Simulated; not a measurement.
**Sr2TaGaO6 (I4/m): converging the G0W0 gap**

How do accuracy and time trade against each other in G0W0 on Sr2TaGaO6 (I4/m)?

Method: G0W0 on r2SCAN, plane waves, PAW; PAW set soft_1.

## Step 1: The starting structure

The structure is tetragonal, space group I4/m (No. 87). The conventional cell has a = 5.575 Å, b = 5.575 Å, c = 7.895 Å, α = 90.00°, β = 90.00°, γ = 90.00°. Nearest to Sr lie 12 O at 2.70 to 2.89 Å. Ta has 6 O at 1.97 to 1.98 Å nearest. Ga has 6 O at 1.97 to 1.98 Å nearest. Nearest to O lie 1 Ga at 1.97 Å and 1 Ta at 1.97 Å and 4 Sr at 2.79 Å. Nearest to O lie 1 Ga at 1.98 Å and 1 Ta at 1.98 Å and 4 Sr at 2.70 to 2.89 Å. Farther neighbours and most contacts between anions are not listed.

The cell and positions come from the Crystallography Open Database and are kept as given unless a step says otherwise. Spin-orbit coupling is left out unless a step names it.

## Step 2: 92 empty bands, screening to 48 eV

G0W0 replaces the xc potential by the self-energy, built once from these orbitals. Only a window of levels is corrected, while the sums run over the empty bands that the input names. This step takes PAW set soft_1 files.

Contents of input.yaml:

```yaml
crystal:
  lattice:
    - [-2.787695, 2.787695, 3.94745]
    - [2.787695, -2.787695, 3.94745]
    - [2.787695, 2.787695, -3.94745]
  atoms:
    - { symbol: Sr, position: [0.75, 0.25, 0.5] }
    - { symbol: Sr, position: [0.25, 0.75, 0.5] }
    - { symbol: Ta, position: [0.5, 0.5, 0.0] }
    - { symbol: Ga, position: [0.0, 0.0, 0.0] }
    - { symbol: O, position: [0.2499, 0.2499, 0.0] }
    - { symbol: O, position: [0.7501, 0.7501, 0.0] }
    - { symbol: O, position: [0.2327, 0.2671, 0.4998] }
    - { symbol: O, position: [0.2671, 0.7673, 0.0344] }
    - { symbol: O, position: [0.7673, 0.7329, 0.5002] }
    - { symbol: O, position: [0.7329, 0.2327, 0.9656] }
kpoints:
  mp_grid: { grid: [4, 4, 4] }
hamiltonian:
  xc: r2scan
  pseudopotentials: { kind: paw, paw: { folder: soft_1 } }
scf:
  occupations: { method: fixed }
gw:
  n_empty_bands: 92
  ecut_chi: 48
  qp_bands: [v3, c3]
  qp_kpoints: band_edges
  screening: { model: contour_deformation }
```

Command:

```bash
> dft run input.yaml --threads 2 --pin off --max-ram 92160MiB --backend cuda --events-out ev --progress --plain --runs-dir out --devices 1 --max-vram 13GiB
```

Numbers of over 12 decimals in the logs are rounded to 6 here.

Output:

```text
GPUs: using 1 of 1 available (devices: 1).
Engine: dft, x86_64-unknown-linux-gnu
Pseudopotentials: kind: paw
Pseudopotential: Sr, paw, valence charge 10, recommended cutoff 500 eV (meta_gga), soft_1/Sr.paw
Pseudopotential: Ta, paw, valence charge 13, recommended cutoff 500 eV (meta_gga), soft_1/Ta.paw
Pseudopotential: Ga, paw, valence charge 13, recommended cutoff 500 eV (meta_gga), soft_1/Ga.paw
Pseudopotential: O, paw, valence charge 6, recommended cutoff 500 eV (meta_gga), soft_1/O.paw
Functional definition: r2SCAN
  parameter k0 = 0.174
  parameter k1 = 0.065
  parameter a1 = 4.9479
  exchange = r2scan_x(k0 = k0, k1 = k1, a1 = a1)
  correlation = r2scan_c
device memory: the entry about to start is reckoned to put 2.5 GiB on a device that reports 56.3 GiB free (of which the cap on the GPU budget leaves the run 13.0 GiB)
GPU FFT provider: cuFFT
GPU libraries: cuBLAS 13.8.2, cuFFT 12.4.0, cuSOLVER 12.3.4
Crystal: 10 atoms, lattice volume = 122.706 Å³
Basis set: ecut = 500 eV, 3119 PW (Γ), exchange–correlation on 180×180×180 points (64 copies of the dense FFT grid, shifted against one another)
Bands: 51, of which v1, the nominal top of the filled ones, is band 41 counted from 1 (40 counted from 0)
Symmetry: 8 space group operations
Space group: I4/m (ITA 87), of the structure as read, at distance tolerance 5.0e-5 Å
k-points: 14 of 64
Non-local potential: Sr, projectors of the file, l = 0: 3, l = 1: 2, l = 2: 2
Non-local potential: Ta, projectors of the file, l = 0: 3, l = 1: 2, l = 2: 2, l = 3: 1
Non-local potential: Ga, projectors of the file, l = 0: 2, l = 1: 2, l = 2: 3, l = 3: 1
Non-local potential: O, projectors of the file, l = 0: 2, l = 1: 2, l = 2: 1
PAW form: soft (Blöchl's): semilocal exchange-correlation on the pseudo side does not see the compensation charge
PAW frozen core: Sr, regenerated for the run's functional (the file was generated under x = pbe(κ = 0.804, μ = 0.219515), c = pbe(β = 0.066725))
PAW frozen core: Ta, regenerated for the run's functional (the file was generated under x = pbe(κ = 0.804, μ = 0.219515), c = pbe(β = 0.066725))
PAW frozen core: Ga, regenerated for the run's functional (the file was generated under x = pbe(κ = 0.804, μ = 0.219515), c = pbe(β = 0.066725))
PAW frozen core: O, regenerated for the run's functional (the file was generated under x = pbe(κ = 0.804, μ = 0.219515), c = pbe(β = 0.066725))
PAW one-centre angular grid: Sr, 302 points (default); XC on 160 Gauss nodes
PAW one-centre angular grid: Ta, 590 points (default); XC on 160 Gauss nodes
PAW one-centre angular grid: Ga, 590 points (default); XC on 160 Gauss nodes
PAW one-centre angular grid: O, 302 points (default); XC on 160 Gauss nodes
Initial density: superposition of atomic densities (chi_scale 0.1, normalization cell, long waves kept (reshape's long-wave potential 0.00 eV rms))
Initial wavefunctions: pseudopotential atomic-orbital guess
GPU buffer pool allocated for 91125 grid points (all kernels)
GPU transforms: local potential and band sums: pruned to the plane-wave sphere, on 45×45×45
Functional: x = r2scan, c = r2scan; τ floored in thin density (d = 2e-4 eV/Å³)
SCF iter   1: F=—  HF=-24271.971265 eV  |F-HF|=—  |Δ(HF+E_count)|=         —  Δρ=7.09e-2  dr2=3.99e0  dr2_τ=5.44e-1  ethr=3.10e-3  ⟨swp⟩=5.6  Hψ=2735  notcnv=0  defer=98
preconditioner: auto → Resta (q_TF=auto, 2.551 Å⁻¹)  ε∞=4.1  [insulator: Δε(μ)=4.658 eV  Ē_g=16.021 eV  n_scr=26 (ndim 8)  ℏωp=28.0 eV  f_vac=0.000  ε∞_Penn≈4.1]
SCF iter   2: F=—  HF=-24272.202661 eV  |F-HF|=—  |Δ(HF+E_count)|=   2.31e-1  Δρ=3.85e-2  dr2=1.32e0  dr2_τ=5.28e-2  ethr=3.10e-3  ⟨swp⟩=2.9  Hψ=1241  notcnv=0  defer=101
SCF iter   3: F=—  HF=-24272.200449 eV  |F-HF|=—  |Δ(HF+E_count)|=   2.21e-3  Δρ=7.84e-3  dr2=4.35e-2  dr2_τ=4.74e-3  ethr=1.61e-3  ⟨swp⟩=3.3  Hψ=1270  notcnv=0  defer=104
SCF iter   4: F=—  HF=-24272.168432 eV  |F-HF|=—  |Δ(HF+E_count)|=   3.20e-2  Δρ=3.55e-3  dr2=9.32e-3  dr2_τ=1.04e-3  ethr=5.30e-5  ⟨swp⟩=2.6  Hψ=1316  notcnv=0  defer=109
SCF iter   5: F=—  HF=-24272.170384 eV  |F-HF|=—  |Δ(HF+E_count)|=   1.95e-3  Δρ=8.82e-4  dr2=5.84e-4  dr2_τ=1.21e-4  ethr=1.14e-5  ⟨swp⟩=2.0  Hψ=1200  notcnv=0  defer=111
SCF iter   6: F=—  HF=-24272.170598 eV  |F-HF|=—  |Δ(HF+E_count)|=   2.14e-4  Δρ=3.03e-4  dr2=9.44e-5  dr2_τ=1.15e-5  ethr=7.12e-7  ⟨swp⟩=2.0  Hψ=1124  notcnv=0  defer=110
SCF iter   7: F=—  HF=-24272.170616 eV  |F-HF|=—  |Δ(HF+E_count)|=   1.81e-5  Δρ=9.42e-5  dr2=9.04e-6  dr2_τ=1.66e-6  ethr=1.15e-7  ⟨swp⟩=2.0  Hψ=1162  notcnv=0  defer=103
SCF iter   8: F=—  HF=-24272.170616 eV  |F-HF|=—  |Δ(HF+E_count)|=   3.95e-7  Δρ=2.03e-5  dr2=2.34e-7  dr2_τ=9.95e-8  ethr=1.10e-8  ⟨swp⟩=2.2  Hψ=1150  notcnv=0  defer=102
SCF iter   9: F=-24272.170616 eV  HF=-24272.170616 eV  |F-HF|=6.30e-9  |Δ(HF+E_count)|=   2.08e-7  Δρ=6.26e-6  dr2=3.13e-8  dr2_τ=5.28e-9  ethr=1.22e-10  ⟨swp⟩=15.7  Hψ=3806  notcnv=0
SCF 1 converged in 9 iterations: F = -24272.170616 eV  dr2 = 3.13e-8
  greatest PAW one-centre occupation: 1.000 electrons in one spin orbital (limit 2), on the Ta atom at site 2 (counted from 0), in its partial waves of l = 0
device memory: the entry about to start is reckoned to put 2.9 GiB (of the 3.0 GiB reckoned in all, the device holds 0.1 GiB already) on a device that reports 47.5 GiB free (of which the cap on the GPU budget leaves the run 13.0 GiB)
NSCF: frozen V_eff on 14 k-points
the band table was solved once the SCF had ended and its energy, with any forces and stress, was formed, with the checks that follow a solve (3035 applications of the Hamiltonian). They found nothing against the state; the energy, forces and stress were not computed again (output.eigenvalues in the input reference)
device memory: the entry about to start is reckoned to put 1.7 GiB on a device that reports 44.9 GiB free (of which the cap on the GPU budget leaves the run 13.0 GiB)
NSCF: frozen V_eff on 14 k-points
G₀W₀ screening: q 1/14
[... further progress lines ...]
device memory: the entry about to start is reckoned to put 0.8 GiB on a device that reports 45.0 GiB free (of which the cap on the GPU budget leaves the run 13.0 GiB)
NSCF: frozen V_eff on 1 k-points
device memory: the entry about to start is reckoned to put 0.8 GiB on a device that reports 44.9 GiB free (of which the cap on the GPU budget leaves the run 13.0 GiB)
NSCF: frozen V_eff on 1 k-points
SCF converged after 9 iterations
Free energy (F): -24272.170616 eV
Harris-Foulkes:  -24272.170616 eV  (|F-HF|=6.30e-9)
Internal energy: -24272.170616 eV  (E = F + TS)
E sigma→0 (E₀):  -24272.170616 eV
Fermi energy:    9.653866 eV
--- Per-component energies (eV) ---
  E_band       = -299.514451
  E_kinetic    = 1994.203248
  E_local      = -5132.373009  (includes V_loc(G=0)·N_el)
  E_nonlocal   = 683.925208
  E_hartree    = 2132.146303
  E_xc         = -1122.668240
  E_vxc        = -1276.009748  (∫ρ·V_xc dr)
  E_paw        = -16765.291095  (= ΣΔE_a)
  E_vpaw       = -906.401558  (= ΣTr[D̂ρ^β])
  E_aug_tail   = 0.001812  (compensation charges beyond the density's cutoff)
  E_vtau       = 72.852756  (kinetic-family band-sum trace: ∫τ·v_τ [+ j·A + Jᵃ·Aᵃ] dr)
  E_ewald      = -6060.221522
  E_core_change = -1.893322  (= ΣΔE_core)
  E_smearing   = -0.000000  (= −TS)
  E_closure    = 0.000000  (closes the sum)
  Σ components = -24272.170616   (vs F -24272.170616, Δ=0.00e0)
--- Band table (eV; the first three rows and the last of 14) ---
  k-point 0: bands = [... 37 lower, 9.0755, 9.5762, 9.6539, 9.6539, 14.2228, 14.2228, 14.2507, 15.6782, ... 6 higher]
  k-point 1: bands = [... 37 lower, 8.7698, 9.1022, 9.1144, 9.6252, 14.3020, 14.7875, 14.8027, 16.4690, ... 6 higher]
  k-point 2: bands = [... 37 lower, 8.2142, 8.6903, 8.6937, 9.5917, 14.3948, 15.0896, 15.3724, 15.8450, ... 6 higher]
  k-point 13: bands = [... 37 lower, 8.1344, 8.7274, 8.7274, 9.5658, 14.4073, 15.3806, 15.3806, 15.5896, ... 6 higher]
--- G₀W₀: contour deformation, 5 samples at zero and on the imaginary axis and 1 off it, 64 q-points, 92 empty bands' worth ---
  eigenvalues of the whole cell's RPA ε∞ on this k-mesh (on a slab, of 1 + 4πα/V) = 3.9187, 3.9187, 3.9328; static W/v taken at q = 0 is 0.254880
  bands read: the sum over 133 bands ends inside a degenerate multiplet in 1 slot, whose members it reads at an even weight; the widest, k=9: bands 133 to 134 (counted from 1) at 1/2 each
  gw.qp_kpoints: band_edges: 14 of 14 stored k-points solved, in 1 pass; an edge of the gap read off the rows below is read off those points alone
    ik  band        ε_KS         Σx   Σc(E_QP)       V_xc       Z   E_QP_lin       E_QP  E_QP is
     0    39      9.5762   -26.0455     4.7719   -21.2210  0.7822     9.5235     9.5236  root
     0    40      9.6539   -26.2062     4.7887   -21.3844  0.7823     9.6208     9.6208  root
     0    41      9.6539   -26.2062     4.7887   -21.3844  0.7823     9.6208     9.6208  root
     0    42     14.2228   -13.2300    -3.9120   -18.6440  0.8239    15.7452    15.7248  root
     0    43     14.2228   -13.2300    -3.9120   -18.6440  0.8239    15.7452    15.7248  root
     0    44     14.2507   -13.2719    -3.9241   -18.7023  0.8235    15.7775    15.7568  root
     1    39      9.1022   -25.7918     4.7792   -20.9034  0.7806     8.9930     8.9932  root
     1    40      9.1144   -25.8297     4.7789   -20.9406  0.7807     9.0041     9.0043  root
     1    41      9.6252   -26.1452     4.7866   -21.3184  0.7821     9.5849     9.5850  root
     1    42     14.3020   -13.2684    -4.0331   -18.8169  0.8227    15.8390    15.8174  root
     1    43     14.7875   -14.4139    -3.9267   -19.9868  0.8139    16.4612    16.4336  root
     1    44     14.8027   -14.4040    -3.9325   -19.9850  0.8138    16.4789    16.4511  root
     2    39      8.6903   -25.8404     4.7484   -20.9895  0.7806     8.5876     8.5878  root
     2    40      8.6937   -25.8313     4.7428   -20.9863  0.7807     8.5914     8.5916  root
     2    41      9.5917   -26.0711     4.7816   -21.2409  0.7820     9.5430     9.5430  root
     2    42     14.3948   -13.3928    -4.1570   -19.0860  0.8208    15.9541    15.9310  root
     2    43     15.0896   -14.8707    -3.9308   -20.5334  0.8177    16.8515    16.8214  root
     2    44     15.3724   -15.4384    -4.0831   -21.3012  0.8032    17.1896    17.1521  root
     3    39      9.2668   -25.7845     4.7660   -20.9206  0.7810     9.1689     9.1690  root
     3    40      9.2986   -25.8077     4.7710   -20.9450  0.7811     9.2069     9.2070  root
     3    41      9.4537   -26.0142     4.8029   -21.1435  0.7810     9.3858     9.3859  root
     3    42     14.4406   -13.5909    -3.9763   -19.1138  0.8205    16.0099    15.9871  root
     3    43     14.4867   -13.5265    -3.9442   -19.0264  0.8203    16.0655    16.0425  root
     3    44     14.5201   -13.5644    -3.9407   -19.0701  0.8198    16.1085    16.0850  root
[...]
12    43     14.8296   -14.1797    -4.0726   -19.8897  0.8139    16.4950    16.4669  root
    12    44     15.3758   -15.4584    -4.0815   -21.3206  0.8031    17.1941    17.1565  root
    13    39      8.7274   -25.8438     4.7447   -20.9986  0.7807     8.6267     8.6269  root
    13    40      8.7274   -25.8438     4.7447   -20.9986  0.7807     8.6267     8.6269  root
    13    41      9.5658   -26.0656     4.7736   -21.2391  0.7820     9.5128     9.5129  root
    13    42     14.4073   -13.4338    -4.1590   -19.1319  0.8205    15.9698    15.9464  root
    13    43     15.3806   -15.4790    -4.0836   -21.3446  0.8029    17.2003    17.1626  root
    13    44     15.3806   -15.4790    -4.0836   -21.3446  0.8029    17.2003    17.1626  root
```

Wall time 26 s (1 × NVIDIA H100 80GB HBM3 (shared by 6 runs) with 2 threads of AMD EPYC 7R13 (Zen 3), shared host); peak memory 1.5 GiB; 31 s of CPU time.

Reading the cycles: dr2 is the Hartree energy of the density residual (eV), the measure of convergence; HF is the Harris–Foulkes estimate of the energy, which meets the free energy F at convergence.

This step gave:

```yaml
bands_summed: 133
rpa_eps_infinity_on_this_mesh_eigenvalues: 3.919, 3.919, 3.933
plane_waves_in_the_screening_matrix: 89
q_points_in_the_mesh: 64
g0w0_gap_on_the_mesh: 6.104 eV
k_of_the_valence_top: 0, 0, 0
k_of_the_conduction_bottom: 0, 0, 0
starting_gap_on_the_mesh: 4.569 eV
z_at_the_valence_top: 0.7823
z_at_the_conduction_bottom: 0.8239
least_direct_g0w0_gap_on_the_computed_points: 6.104 eV
```

The gap on the mesh goes from 4.57 eV to 6.10 eV, a correction of +1.54 eV. Between the two edge states, bare exchange in place of the xc potential would open the gap by 10.24 eV, and correlation takes back 8.70 eV.

## Step 3: 262 empty bands, screening to 96 eV

Bands and screening cutoff are moved together, since each hides the error of the other.

Changes to input.yaml since step 2:

```diff
@@ -24,4 +24,4 @@
 gw:
-  n_empty_bands: 92
-  ecut_chi: 48
+  n_empty_bands: 262
+  ecut_chi: 96
   qp_bands: [v3, c3]
```

Output:

```text
GPUs: using 1 of 1 available (devices: 1).
[...]
GPU FFT provider: cuFFT
GPU libraries: cuBLAS 13.8.2, cuFFT 12.4.0, cuSOLVER 12.3.4
Crystal: 10 atoms, lattice volume = 122.706 Å³
Basis set: ecut = 500 eV, 3119 PW (Γ), exchange–correlation on 180×180×180 points (64 copies of the dense FFT grid, shifted against one another)
Bands: 51, of which v1, the nominal top of the filled ones, is band 41 counted from 1 (40 counted from 0)
Symmetry: 8 space group operations
[...]
k-points: 14 of 64
[...]
GPU buffer pool allocated for 91125 grid points (all kernels)
[...]
SCF iter   1: F=—  HF=-24271.971265 eV  |F-HF|=—  |Δ(HF+E_count)|=         —  Δρ=7.09e-2  dr2=3.99e0  dr2_τ=5.44e-1  ethr=3.10e-3  ⟨swp⟩=5.6  Hψ=2735  notcnv=0  defer=98
[...]
SCF iter   9: F=-24272.170616 eV  HF=-24272.170616 eV  |F-HF|=6.30e-9  |Δ(HF+E_count)|=   2.08e-7  Δρ=6.26e-6  dr2=3.13e-8  dr2_τ=5.28e-9  ethr=1.22e-10  ⟨swp⟩=15.7  Hψ=3806  notcnv=0
SCF 1 converged in 9 iterations: F = -24272.170616 eV  dr2 = 3.13e-8
[...]
NSCF: frozen V_eff on 14 k-points
[...]
G₀W₀ screening: q 1/14
[... further progress lines ...]
[...]
SCF converged after 9 iterations
Free energy (F): -24272.170616 eV
[...]
Internal energy: -24272.170616 eV  (E = F + TS)
E sigma→0 (E₀):  -24272.170616 eV
Fermi energy:    9.653866 eV
[...]
--- Band table (eV; the first three rows and the last of 14) ---
  k-point 0: bands = [... 37 lower, 9.0755, 9.5762, 9.6539, 9.6539, 14.2228, 14.2228, 14.2507, 15.6782, ... 6 higher]
  k-point 1: bands = [... 37 lower, 8.7698, 9.1022, 9.1144, 9.6252, 14.3020, 14.7875, 14.8027, 16.4690, ... 6 higher]
  k-point 2: bands = [... 37 lower, 8.2142, 8.6903, 8.6937, 9.5917, 14.3948, 15.0896, 15.3724, 15.8450, ... 6 higher]
  k-point 13: bands = [... 37 lower, 8.1344, 8.7274, 8.7274, 9.5658, 14.4073, 15.3806, 15.3806, 15.5896, ... 6 higher]
[...]
0    39      9.5762   -26.0455     4.5673   -21.2210  0.7738     9.3182     9.3189  root
     0    40      9.6539   -26.2062     4.5826   -21.3844  0.7738     9.4140     9.4146  root
     0    41      9.6539   -26.2062     4.5826   -21.3844  0.7738     9.4140     9.4146  root
     0    42     14.2228   -13.2300    -4.2781   -18.6440  0.8182    15.3699    15.3586  root
     0    43     14.2228   -13.2300    -4.2781   -18.6440  0.8182    15.3699    15.3586  root
     0    44     14.2507   -13.2719    -4.2914   -18.7023  0.8177    15.4010    15.3895  root
     1    39      9.1022   -25.7918     4.5747   -20.9034  0.7731     8.7874     8.7886  root
     1    40      9.1144   -25.8297     4.5757   -20.9406  0.7731     8.7999     8.8010  root
[...]
13    41      9.5658   -26.0656     4.5680   -21.2391  0.7737     9.3066     9.3073  root
    13    42     14.4073   -13.4338    -4.5405   -19.1319  0.8149    15.5778    15.5650  root
    13    43     15.3806   -15.4790    -4.4608   -21.3446  0.7953    16.8078    16.7853  root
    13    44     15.3806   -15.4790    -4.4608   -21.3446  0.7953    16.8078    16.7853  root
```

Elapsed: 27 s, on 1 × NVIDIA H100 80GB HBM3 (shared by 6 runs) with 2 threads; peak memory 1.7 GiB.

Numbers from this step:

```
bands summed                                 : 303
RPA ε∞ on this mesh (eigenvalues)            : 3.909, 3.909, 3.923
plane waves in the screening matrix          : 259
q-points in the mesh                         : 64
G0W0 gap on the mesh                         : 5.944 eV
k of the valence top                         : 0, 0, 0
k of the conduction bottom                   : 0, 0, 0
starting gap on the mesh                     : 4.569 eV
Z at the valence top                         : 0.7738
Z at the conduction bottom                   : 0.8182
least direct G0W0 gap on the computed points : 5.944 eV
```

Against the run with 4×4×4 mesh, 92 empty bands, screening to 48 eV, PAW set soft_1 files, the gap moves by −0.16 eV.

## Step 4: 563 empty bands, screening to 160 eV

Changes to input.yaml since step 3:

```diff
@@ -24,4 +24,4 @@
 gw:
-  n_empty_bands: 262
-  ecut_chi: 96
+  n_empty_bands: 563
+  ecut_chi: 160.0
   qp_bands: [v3, c3]
```

Output:

```text
GPUs: using 1 of 1 available (devices: 1).
[...]
GPU FFT provider: cuFFT
GPU libraries: cuBLAS 13.8.2, cuFFT 12.4.0, cuSOLVER 12.3.4
Crystal: 10 atoms, lattice volume = 122.706 Å³
Basis set: ecut = 500 eV, 3119 PW (Γ), exchange–correlation on 180×180×180 points (64 copies of the dense FFT grid, shifted against one another)
Bands: 51, of which v1, the nominal top of the filled ones, is band 41 counted from 1 (40 counted from 0)
[...]
1    40      9.1144   -25.8297     4.3409   -20.9406  0.7690     8.5627     8.5663  root
[...]
13    41      9.5658   -26.0656     4.3245   -21.2391  0.7694     9.0609     9.0637  root
    13    42     14.4073   -13.4338    -4.7362   -19.1319  0.8128    15.3779    15.3692  root
    13    43     15.3806   -15.4790    -4.7001   -21.3446  0.7923    16.5613    16.5461  root
    13    44     15.3806   -15.4790    -4.7001   -21.3446  0.7923    16.5613    16.5461  root
[key lines of the parts left out:]
SCF converged after 9 iterations
Free energy (F): -24272.170616 eV
Fermi energy:    9.653866 eV
```

It took 97 s on 1 × NVIDIA H100 80GB HBM3 (shared by 6 runs) with 2 threads; peak memory 2.5 GiB.

Numbers from this step:

- bands summed: 604
- RPA ε∞ on this mesh (eigenvalues): 3.882, 3.882, 3.895
- plane waves in the screening matrix: 537
- G0W0 gap on the mesh: 5.995 eV
- k of the valence top: 0, 0, 0
- k of the conduction bottom: 0, 0, 0
- starting gap on the mesh: 4.569 eV
- least direct G0W0 gap on the computed points: 5.995 eV

Against the run with 4×4×4 mesh, 262 empty bands, screening to 96 eV, PAW set soft_1 files, the gap moves by +0.05 eV.

(Continued in part 2 of 2.)

[Paths, hosts, dates, memory and timing lines, banners, echoed tables and standing remarks are left out of the program output.]

[Logs are printed without paths, hosts, clocks, repeated set-up lines and the standing remarks that a program may print on its own settings, such as how far it seeks lower states.]

[Runs of the session that timed out or met a known fault of the program may be left out.]

[Cells called generated may have been cut or substituted from an entry of the Crystallography Open Database or the Materials Project.]

[Hosts, paths, dates, database ids (printed as entryN), source tags and the programs' standing remarks are cut or masked in the printed files.]
